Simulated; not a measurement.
# Angle-resolved view of the (100) face of fcc Al (4-atom slab), part 3 of 3

Aim: the bands that angle-resolved photoemission would see on the (100) face of fcc Al (4-atom slab), and the vacuum level.

What experiments report for this system:
- Work function, clean Al(100): 4.41 eV (quoted literature experimental value). Quoted in “Microstructure, Corrosion and Mechanical Properties of TiC Particles/Al-5Mg Composite Fillers for Tungsten Arc Welding of 5083 Aluminum Alloy”, 2019, pmc:6766326.
- Band energy, surface-state band bottom at Gamma-bar, energy below Fermi level: 2.76 eV (angle-resolved UPS (He I); sputtered and annealed clean single-crystal surface; Band bottom from a parabolic fit to the photoemission dispersion; Table II credits the experimental values to ref. 10). Quoted in “Theoretical analysis of the electronic structure of the stable and metastable c(2x2) phases of Na on Al(001): Comparison with angle-resolved ultra-violet photoemission spectra”, 1998, arxiv:cond-mat/9808012.

DFT, PBEsol, plane-wave PAW, scalar-relativistic; PAW set soft_1.

So far, work function, upper face (eV): step 2 (relaxing the atoms) 4.39.

### Step 3. Bands by layer (continued)

The intensity has structure finer than the step of the table below, so its rows give means over 1 eV, whole bins alone (the curve runs from -12.4 to 1.38 eV). Peaks (eV: height): Al K-beta -1.6: 100.0; Al K-beta, E along x -2.7: 91.4, -1.7: 94.0; Al K-beta, E along y -2.7: 91.4, -1.7: 94.0; Al K-beta, E along z -6.8: 53.2, -1.4: 114; Al L2,3 -4.0: 97.7, -3.4: 97.6, -2.7: 99.9, -1.6: 96.7.

Shapes are the site's partial DOS without matrix elements, which overweights lines from ligand s bands. Table of intensity by emission energy less the core level's binding energy, zero at the Fermi level; means over each step; values in % of the unpolarised maximum:

```
emission energy less the core level's binding energy (eV)  Al K-beta  Al K-beta, E along x  Al K-beta, E along y  Al K-beta, E along z  Al L2,3
                                                      -11       3.31                  3.21                  3.21                  3.52     5.22
                                                      -10       13.1                  14.2                  14.2                  10.9     30.2
                                                       -9       26.3                  26.2                  26.2                  26.5     38.1
                                                       -8       35.6                  38.2                  38.2                  30.4     42.5
                                                       -7       46.5                  47.2                  47.2                  45.1     55.6
                                                       -6       54.4                  57.4                  57.4                  48.4     62.7
                                                       -5       56.5                  62.8                  62.8                  43.7     62.7
                                                       -4       64.5                  68.2                  68.2                  57.1     79.2
                                                       -3       78.1                  87.1                  87.1                  59.9     84.7
                                                       -2       87.8                  86.6                  86.6                  90.2     75.1
                                                       -1       90.6                  81.0                  81.0                   109     67.3
                                                        0       43.5                  36.8                  36.8                  48.9     37.2
```

Window up to 2.8 eV. Shell moments, by row:

```
element  shell  occupied states an atom  centre of occupied part (eV)  rms width of occupied part (eV)  centre up to the window's top (eV)  rms width up to the window's top (eV)
     Al     3s                    1.018                        -4.535                            2.829                              -3.034                                  3.577
     Al     3p                    1.943                        -3.885                            2.668                              -2.133                                  3.332
```

The broadened DOS, unweighted empty DOS by E, zero at the Fermi level; read off at these points:

```
E (eV)  broadened DOS, unweighted empty DOS (states/eV/cell)
 -0.93                                                3.1e-5
 -0.82                                                2.1e-4
 -0.62                                               0.00574
 -0.53                                                0.0222
 -0.33                                                 0.188
 -0.23                                                 0.416
 -0.03                                                  1.22
  0.07                                                  1.65
  0.28                                                  2.05
  0.38                                                  1.99
  0.57                                                  1.72
  0.68                                                  1.64
  0.88                                                  1.61
  0.97                                                  1.62
  1.18                                                  1.74
  1.27                                                  1.87
  1.48                                                  2.22
  1.57                                                  2.31
  1.77                                                  2.25
  1.88                                                  2.20
  2.08                                                  2.23
  2.17                                                  2.24
```

The spectra weight each projected shell by its atomic cross section (Dirac–Hartree–Slater) and angular factor, for unpolarised light with the analyser at 54.7° from the beam. Broadening, on top of any smearing of the DOS itself: a Gaussian of 0.15 eV and a Lorentzian of 0.05 eV plus 0 times the binding energy (full widths), Fermi edge at 300 K. Each atom is damped by exp[−depth/(λ cos θ)], θ = 30° from the normal, λ from the universal curve. Curves are cut 10 eV under the photon energy, above any shell that the free atom's threshold puts out of reach, or at the lower edge of the window: 11.2 eV at 21.2 eV, 12.4 eV at 40.8 eV, 12.4 eV at 1486.7 eV, 12.4 eV at 2984.3 eV and 12.4 eV at 9251.7 eV. Dipole terms alone, which is rough above 3 keV; no background, satellites or final-state effects.

How the area divides among the shells (%):

```
shell  21.2 eV  40.8 eV  1486.7 eV  2984.3 eV  9251.7 eV
Al 3s     53.6     44.1       82.1       89.7       96.2
Al 3p     46.4     55.9       17.9       10.3        3.8
```

Regions along c: top from 11.6 to 17.1 Å, middle from 8.5 to 11.6 Å.

States with weight above 0.08 nearest the zero at M of the zone, within the window kept, -7.9 to 2.4 eV (levels that the program groups as degenerate share a row):

```
E (eV)  weight, total  weight, top  weight, middle
 -2.46           2.00         0.35            1.31
 -1.15           2.00         0.38            1.25
 -1.14           2.00         0.79            0.42
  0.30           2.00         0.83            0.35
  0.72           2.00         0.70            0.60
  2.19           2.00         0.68            0.64
```

States with weight above 0.08 nearest the zero at Γ of the zone, within the window kept, -7.9 to 2.4 eV (levels that the program groups as degenerate share a row):

```
E (eV)  weight, total  weight, top  weight, middle
 -7.18           1.00         0.34            0.32
 -4.40           1.00         0.35            0.30
 -2.08           1.00         0.40            0.20
  1.29           1.00         0.36            0.27
```

States with weight above 0.08 nearest the zero at X of the zone, within the window kept, -7.9 to 2.4 eV (levels that the program groups as degenerate share a row):

```
E (eV)  weight, total  weight, top  weight, middle
 -6.18           2.00         0.36            1.27
 -4.79           2.00         0.81            0.39
 -2.84           2.00         0.68            0.64
 -0.09           2.00         0.71            0.59
  2.20           2.00         0.79            0.42
```

The largest force component on a free atom is 0.102 eV/Å, so the geometry isn't quite at rest for these settings. The work function differs by 0.10 eV from that of the relaxation's coarser mesh, a measure of the mesh error. At the Fermi level the DOS is 2.62 states/eV a cell, and on the broadened curves Al 3p holds 67 % of the total there.

### Step 4. What came out

* work function: 4.29 eV

What this shows: The Fermi level of the (100) face of fcc Al (4-atom slab) lies 4.29 eV below the vacuum. At 21.2 eV the valence spectrum has its highest listed peaks within 10.8 eV at 0.8 eV (Al 3p), 1.6 eV (Al 3p), 2.7 eV (Al 3s), 3.5 eV (Al 3s) and 4.0 eV (Al 3s). At 1486.7 eV the valence spectrum has its highest listed peaks within 12 eV at 1.6 eV (Al 3s), 2.7 eV (Al 3s), 3.5 eV (Al 3s), 4.0 eV (Al 3s) and 4.8 eV (Al 3s). The shell named is the one with most of the intensity, cross sections included, not always the one with most states there. In the main run, from 1486.7 eV towards hard X-rays the Al 3s share grows by 14 points, as its cross section falls more slowly with photon energy than those of the shells it gains on. Against experiment, the work function is 4.29 eV here and 4.41 eV measured (quoted in “Microstructure, Corrosion and Mechanical Properties of TiC Particles/Al-5Mg Composite Fillers for Tungsten Arc Welding of 5083 Aluminum Alloy”, 2019, pmc:6766326), 0.12 eV lower in the calculation. Small or evenly spaced maxima in the DOS and spectra can be ripples of the k-mesh or the slab's few quantum-well levels. The slab's own atoms span 6.2 Å, so bulk bands appear as a few quantum-well levels, and states of the two faces can mix.

Run times and hardware (PBEsol, Al, 4 atoms, cutoff 420 eV), all on 4 threads of AMD EPYC 9R14 (Zen 4), shared host:

| run | k-mesh | wall time |
| --- | --- | --- |
| relaxation of atoms | 10×10×1 | 2.2 s |
| SCF, states at listed k-points and DOS | 14×14×1 | 1.8 s |

[Logs are printed without paths, hosts, clocks, repeated set-up lines and the standing remarks that a program may print on its own settings, such as how far it seeks lower states.]

[Hosts, paths, dates, database ids (printed as entryN), source tags and the programs' standing remarks are cut or masked in the printed files.]

[Maps of the electrostatic potential energy from the program leave out the sawtooth potential of an applied field or a dipole correction, so their vacuum need not be flat; work functions include it.]
